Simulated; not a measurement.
## TaN (Fm-3m): stress along the axis against strain, fitted and tested on a withheld row

System: TaN (Fm-3m), 1 N and 1 Ta in the cell. From the study “TaN (Fm-3m) under uniaxial strain along [001]”.

Method: DFT PBEsol, scalar-relativistic, plane waves, PAW; PAW set soft_1. Settings shared by all rows: cutoff 420 eV, 16×16×16 k-mesh. Spin-orbit coupling is left out, which can matter for the heavy elements here. The PAW files were made for PBE; the program adapts parts of them to the functional of the run, but their partial waves stay those of PBE, an approximation that was not tested in this session. Only the zone centre was solved, so an instability at another wavevector cannot show here.

Stress is positive in compression; energies are extrapolated to zero smearing, and E0 is that at rest; the edges not held and the atoms are relaxed in each cell; all runs use 16×16×16 k points and Methfessel-Paxton smearing of 0.2 eV.

Computed values, one withheld:

```csv
strain (%),stress along the axis (GPa)
-4,37.39
-3,25.90
-2,15.66
-1,7.16
0,0.00
1,?
2,-12.29
3,-16.88
4,-20.15
```

Q: Choose a law, fit it, and give the withheld stress along the axis (strain = 1 %).

**Law.** Hooke's law makes the stress proportional to the strain at first, and higher-order elasticity bends the line, so a cubic is fitted; stress is positive in compression. In symbols, σ = c0 + c1 x + c2 x² + c3 x³, x in %, with stress along the axis in GPa.

**Fit.** Least squares on 8 rows gives c0 = -0.36624, c1 = -6.9688, c2 = 0.55486 and c3 = -0.014443.

```csv
strain (%),computed,fit,computed − fit
-4,37.39,37.311,0.079
-3,25.90,25.924,-0.024
-2,15.66,15.906,-0.246
-1,7.16,7.172,-0.012
0,0.00,-0.366,0.366
2,-12.29,-12.200,-0.090
3,-16.88,-16.669,-0.211
4,-20.15,-20.288,0.138
```

The slope at zero strain gives a Young’s modulus of −100 c1 = 697 GPa along [001].

**Prediction.** At strain = 1 % the law predicts -6.795 GPa. The computed value is -6.50 GPa, 0.295 above the prediction. The row lies between fitted rows, so this is an interpolation. The miss is 1.6 times the rms residual of the fit, 0.185.

Wall times in the study that this comes from, which may hold more runs than are used here (PBEsol, TaN, 2 atoms, k-mesh 16×16×16, cutoff 420 eV), all on 4 threads of Arm Neoverse V2, shared host:

| run | runs | wall time |
| --- | --- | --- |
| cell relaxation | 10 | 1.8 to 8.4 s each |
| DFPT phonons | 9 | 7.6 to 19 s each |

[Logs are printed without paths, hosts, clocks, repeated set-up lines and the standing remarks that a program may print on its own settings, such as how far it seeks lower states.]

[Hosts, paths, dates, database ids (printed as entryN), source tags and the programs' standing remarks are cut or masked in the printed files.]
